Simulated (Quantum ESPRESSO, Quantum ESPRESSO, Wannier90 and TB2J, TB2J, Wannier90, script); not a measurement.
**TB2J couplings of FePt3 against self-consistent energies**

How well do couplings taken about one state of FePt3 predict the energy of another order?

Program: Quantum ESPRESSO, Wannier90 and TB2J. Level of theory: PBE, plane waves, collinear spins. Results are calculated unless marked as measured.

This is a report of a sequence of runs, with most program output left out.

## (1) Set-up

The structure is cubic, space group Pm-3m (No. 221). Conventional cell: a = 3.864 Å, b = 3.864 Å, c = 3.864 Å, α = 90.00°, β = 90.00°, γ = 90.00°. Nearest to Fe lie 12 Pt at 2.73 Å. Pt has 4 Fe at 2.73 Å and 8 Pt at 2.73 Å nearest. Farther neighbours are not listed.

The cell is taken from the Crystallography Open Database. 

## (2) Collinear state

Isotropic couplings come from the two spin channels of a collinear state, so this run has no spin–orbit coupling. It also sets the energy scale for the windows.

Starting order: parallel moments.

File scf.in:

```
&control
  calculation = 'scf', prefix = 'w', outdir = './tmp', pseudo_dir = './pseudo'
/
&system
  ibrav = 0, nat = 4, ntyp = 2
  ecutwfc = 77
  occupations = 'smearing', smearing = 'fd', degauss = 0.003675
  nbnd = 55
  nspin = 2
  starting_magnetization(1) = 0.262
/
&electrons
  conv_thr = 1e-09, mixing_beta = 0.4, mixing_mode = 'plain', electron_maxstep = 100
/
CELL_PARAMETERS angstrom
 3.86400000 0.00000000 0.00000000
 0.00000000 3.86400000 0.00000000
 0.00000000 0.00000000 3.86400000
ATOMIC_SPECIES
 Fe 1.0 Fe.upf
 Pt 1.0 Pt.upf
ATOMIC_POSITIONS crystal
 Fe 0.00000000 0.00000000 0.00000000
 Pt 0.00000000 0.50000000 0.50000000
 Pt 0.50000000 0.00000000 0.50000000
 Pt 0.50000000 0.50000000 0.00000000
K_POINTS automatic
 6 6 6 0 0 0
```

Launch:

```console
$ OMP_NUM_THREADS=1 mpirun -n 4 pw.x -nk 4 -in scf.in > scf.out
```

The job ended after 48 s (4 MPI ranks of Arm Neoverse V2, shared host).

Numbers from this step:

```yaml
fermi_energy: 22.45 eV
magnetization: 4.61 μB
absolute_magnetization: 4.76 μB
```

Spin moment in the sphere by atom:

```tsv
atom	spin moment in the sphere (μB)
Fe1	3.37
Pt2	0.43
Pt3	0.43
Pt4	0.43
```

The run ends ferromagnetic, in the typed pattern.

## (3) States on the Wannier mesh

This interface needs every point of a uniform mesh, without symmetry, and many empty states for the outer window.

File nscf.in:

```
&control
  calculation = 'nscf', prefix = 'w', outdir = './tmp', pseudo_dir = './pseudo', verbosity = 'low'
/
&system
  ibrav = 0, nat = 4, ntyp = 2
  ecutwfc = 77
  occupations = 'smearing', smearing = 'fd', degauss = 0.003675
  nbnd = 90
  nspin = 2
  starting_magnetization(1) = 0.262
  nosym = .true., noinv = .true.
/
&electrons
  conv_thr = 1e-09, mixing_beta = 0.4, mixing_mode = 'plain', electron_maxstep = 100, diago_full_acc = .true.
/
CELL_PARAMETERS angstrom
 3.86400000 0.00000000 0.00000000
 0.00000000 3.86400000 0.00000000
 0.00000000 0.00000000 3.86400000
ATOMIC_SPECIES
 Fe 1.0 Fe.upf
 Pt 1.0 Pt.upf
ATOMIC_POSITIONS crystal
 Fe 0.00000000 0.00000000 0.00000000
 Pt 0.00000000 0.50000000 0.50000000
 Pt 0.50000000 0.00000000 0.50000000
 Pt 0.50000000 0.50000000 0.00000000
K_POINTS crystal
64
 0.0000000000 0.0000000000 0.0000000000 0.01562500
 0.0000000000 0.0000000000 0.2500000000 0.01562500
 0.0000000000 0.0000000000 0.5000000000 0.01562500
 ... (the rest of the uniform mesh)
```

Launch:

```console
$ OMP_NUM_THREADS=1 mpirun -n 4 pw.x -nk 4 -in nscf.in > nscf.out
```

It took 3 min on 4 MPI ranks.

## (4) The interface to Wannier90, spin up

Overlaps and projections are written for Wannier90; the same call with spin_component = 'down' serves the other channel.

File pw2wan.in:

```
&inputpp
  outdir = './tmp', prefix = 'w', seedname = 'w_up'
  write_mmn = .true., write_amn = .true., spin_component = 'up'
/
```

Launch:

```console
$ OMP_NUM_THREADS=1 mpirun -n 4 pw2wannier90.x -in pw2wan.in > pw2wannier90_up.out
```

Elapsed: 29 s, on 4 MPI ranks.

## (5) Wannier90, spin up

The subspace is chosen for smoothness across the zone with the frozen states kept; with no localisation steps the functions are the projections of the trial orbitals on that subspace.

File w_up.win:

```
num_wann = 36
num_bands = 74
exclude_bands = 1-16
dis_win_max = 65.94
dis_froz_max = 25.45
dis_num_iter = 200
dis_conv_tol = 1e-7
dis_mix_ratio = 0.8
num_iter = 0
conv_tol = 1e-6
conv_window = 4
num_print_cycles = 50
guiding_centres = true
write_hr = true
write_xyz = true
begin projections
f=0.000000,0.000000,0.000000:s;p;d
f=0.000000,0.500000,0.500000:s;p;d
f=0.500000,0.000000,0.500000:s;p;d
f=0.500000,0.500000,0.000000:s;p;d
end projections
begin unit_cell_cart
ang
 3.86400000 0.00000000 0.00000000
 0.00000000 3.86400000 0.00000000
 0.00000000 0.00000000 3.86400000
end unit_cell_cart
begin atoms_frac
Fe 0.00000000 0.00000000 0.00000000
Pt 0.00000000 0.50000000 0.50000000
Pt 0.50000000 0.00000000 0.50000000
Pt 0.50000000 0.50000000 0.00000000
end atoms_frac
mp_grid = 4 4 4
begin kpoints
 0.0000000000 0.0000000000 0.0000000000
 0.0000000000 0.0000000000 0.2500000000
 0.0000000000 0.0000000000 0.5000000000
 ... (the rest of the uniform mesh)
end kpoints
```

Launch:

```console
$ OMP_NUM_THREADS=1 mpirun -n 4 wannier90.x w_up > wannier90_up.out
```

This step gave:

| Item | Value |
| --- | --- |
| gauge-invariant spread | 26.06 Å² |
| diagonal spread | 0 Å² |
| off-diagonal spread | 19.66 Å² |
| total spread | 45.72 Å² |

Interpolated by postw90 (geninterp) along a path through the zone, the model misses the run's bands near the Fermi energy by 6.3 meV r.m.s. (32 meV at most).

## (6) Wannier90, spin down

w_dn.win is the same file as w_up.win; the overlaps are those of the other spin channel.

Launch:

```console
$ OMP_NUM_THREADS=1 mpirun -n 4 wannier90.x w_dn > wannier90_dn.out
```

Numbers from this step:

| Item | Value |
| --- | --- |
| gauge-invariant spread | 26.49 Å² |
| diagonal spread | 0 Å² |
| off-diagonal spread | 19.92 Å² |
| total spread | 46.40 Å² |

Interpolated by postw90 (geninterp) along a path through the zone, the model misses the run's bands near the Fermi energy by 4.6 meV r.m.s. (24 meV at most).

## (7) Couplings by TB2J, mesh 7×7×7

TB2J builds Green's functions from the two spin models and rotates the on-site exchange splitting of each magnetic atom.

Launch:

```console
$ OMP_NUM_THREADS=1 wann2J.py --posfile POSCAR --efermi 22.4468 --kmesh 7 7 7 --elements Fe --prefix_up w_up --prefix_down w_dn --emin -11.4 --nz 60 --rcut 8 --np 1 --output_path TB2J_results > tb2j.out
```

The first shells (meV; mean, least and largest); the sums below use all pairs:

```tsv
pair	distance (Å)	pairs	mean	least	largest
Fe-Fe	3.864	6	-0.915	-0.915	-0.915
Fe-Fe	5.465	12	-3.75	-3.75	-3.74
Fe-Fe	6.693	8	1.27	1.27	1.27
```

## (8) Order with parallel moments +

Each order is converged on its own, with no rigid moments, to test what the couplings predict.

File order.in:

```
&control
  calculation = 'scf', prefix = 'w', outdir = './tmp', pseudo_dir = './pseudo'
/
&system
  ibrav = 0, nat = 4, ntyp = 2
  ecutwfc = 77
  occupations = 'smearing', smearing = 'fd', degauss = 0.003675
  nspin = 2
  starting_magnetization(1) = 0.262
/
&electrons
  conv_thr = 1e-07, mixing_beta = 0.25, mixing_mode = 'local-TF', electron_maxstep = 100
/
CELL_PARAMETERS angstrom
 3.86400000 0.00000000 0.00000000
 0.00000000 3.86400000 0.00000000
 0.00000000 0.00000000 3.86400000
ATOMIC_SPECIES
 Fe 1.0 Fe.upf
 Pt 1.0 Pt.upf
ATOMIC_POSITIONS crystal
 Fe 0.00000000 0.00000000 0.00000000
 Pt 0.00000000 0.50000000 0.50000000
 Pt 0.50000000 0.00000000 0.50000000
 Pt 0.50000000 0.50000000 0.00000000
K_POINTS automatic
 8 8 8 0 0 0
```

Launch:

```console
$ OMP_NUM_THREADS=1 mpirun -n 4 pw.x -nk 4 -in order.in > order.out
```

Wall time 66 s (4 MPI ranks).

The typed signs were kept, and the largest moment is 3.31 μB.

## (9) Order antiferro q=(1/2,1/2,1/2) +−

The next order is run with the same settings on a mesh of roughly like spacing.

File order.in:

```
&control
  calculation = 'scf', prefix = 'w', outdir = './tmp', pseudo_dir = './pseudo'
/
&system
  ibrav = 0, nat = 8, ntyp = 3
  ecutwfc = 77
  occupations = 'smearing', smearing = 'fd', degauss = 0.003675
  nspin = 2
  starting_magnetization(1) = 0.262
  starting_magnetization(2) = -0.262
/
&electrons
  conv_thr = 1e-07, mixing_beta = 0.25, mixing_mode = 'local-TF', electron_maxstep = 100
/
CELL_PARAMETERS angstrom
 7.72800000 0.00000000 0.00000000
 3.86400000 3.86400000 0.00000000
 3.86400000 0.00000000 3.86400000
ATOMIC_SPECIES
 Fe1 1.0 Fe.upf
 Fe2 1.0 Fe.upf
 Pt 1.0 Pt.upf
ATOMIC_POSITIONS crystal
 Fe1 0.00000000 0.00000000 0.00000000
 Fe2 0.50000000 0.00000000 0.00000000
 Pt 0.50000000 0.50000000 0.50000000
 Pt 0.00000000 0.50000000 0.50000000
 Pt 0.00000000 0.00000000 0.50000000
 Pt 0.50000000 0.00000000 0.50000000
 Pt 0.00000000 0.50000000 0.00000000
 Pt 0.50000000 0.50000000 0.00000000
K_POINTS automatic
 8 8 8 0 0 0
```

Elapsed: 4.8 min, on 4 MPI ranks.

The typed signs were kept, and the largest moment is 3.40 μB.

## (10) Order antiferro q=(0,1/2,1/2) +−

This run holds the same structure in another cell (a 7.728 → 3.864 Å, b 5.465 → 7.728 Å, α 60.0 → 45.0°, β 45.0 → 90.0°, γ 45.0 → 90.0°).

File order.in:

```
&control
  calculation = 'scf', prefix = 'w', outdir = './tmp', pseudo_dir = './pseudo'
/
&system
  ibrav = 0, nat = 8, ntyp = 3
  ecutwfc = 77
  occupations = 'smearing', smearing = 'fd', degauss = 0.003675
  nspin = 2
  starting_magnetization(1) = 0.262
  starting_magnetization(2) = -0.262
/
&electrons
  conv_thr = 1e-07, mixing_beta = 0.25, mixing_mode = 'local-TF', electron_maxstep = 100
/
CELL_PARAMETERS angstrom
 3.86400000 0.00000000 0.00000000
 0.00000000 7.72800000 0.00000000
 0.00000000 3.86400000 3.86400000
ATOMIC_SPECIES
 Fe1 1.0 Fe.upf
 Fe2 1.0 Fe.upf
 Pt 1.0 Pt.upf
ATOMIC_POSITIONS crystal
 Fe1 0.00000000 0.00000000 0.00000000
 Fe2 0.00000000 0.50000000 0.00000000
 Pt 0.00000000 0.00000000 0.50000000
 Pt 0.00000000 0.50000000 0.50000000
 Pt 0.50000000 0.75000000 0.50000000
 Pt 0.50000000 0.25000000 0.50000000
 Pt 0.50000000 0.25000000 0.00000000
 Pt 0.50000000 0.75000000 0.00000000
K_POINTS automatic
 8 8 8 0 0 0
```

It took 12 min on 4 MPI ranks; 47 min of CPU time.

The typed signs were kept, and the largest moment is 3.33 μB.

## (11) The test

With E = −Σ J e·e over ordered pairs, the couplings give each order's energy by summing J times the product of the signs. Wavevectors q are fractions of the reciprocal vectors of the primitive cell. Both columns are counted from the first order, in meV a magnetic atom.

```tsv
order	largest moment (μB)	self-consistent	from the couplings
ferro +	3.31	0.0	0.0
antiferro q=(1/2,1/2,1/2) +−	3.40	0.1	9.3
antiferro q=(0,1/2,1/2) +−	3.33	-93.9	-67.3
```

## (12) Outcome

```yaml
energy_of_antiferro_q_1_over_2_1_over_2_1_over_2_above_the_first_order: 0.1 meV self-consistent, 9.3 meV from the couplings
energy_of_antiferro_q_0_1_over_2_1_over_2_above_the_first_order: -93.9 meV self-consistent, -67.3 meV from the couplings
```

For antiferro q=(1/2,1/2,1/2) +− the couplings predict 9.3 meV and the self-consistent runs give 0.1 meV, a ratio of 93.26. For antiferro q=(0,1/2,1/2) +− the couplings predict -67.3 meV and the self-consistent runs give -93.9 meV, a ratio of 0.72. Of the orders run, antiferro q=(0,1/2,1/2) +− lies lowest. The couplings were taken on one mesh alone. The couplings reach to 7.7 Å, describe small rotations about one state, and rest on the on-site splitting alone; TB2J also has known faults with misplaced Wannier centres. Other orders than these were not tried.

[Logs and program files are shortened in this print: banners, set-up blocks, solver, clock and traceback lines can be left out without a mark of their own.]

[Logs are printed without paths, hosts, clocks, repeated set-up lines and the standing remarks that a program may print on its own settings, such as how far it seeks lower states.]

[Hosts, paths, dates, database ids (printed as entryN), source tags and the programs' standing remarks are cut or masked in the printed files.]

[Where a cell is said to come from a database of computed structures, the database is the Materials Project.]

[Lattice constants of own cells that a recipe calls measured were typed without a cited source.]

[This study's Quantum ESPRESSO runs used version 7.5.]
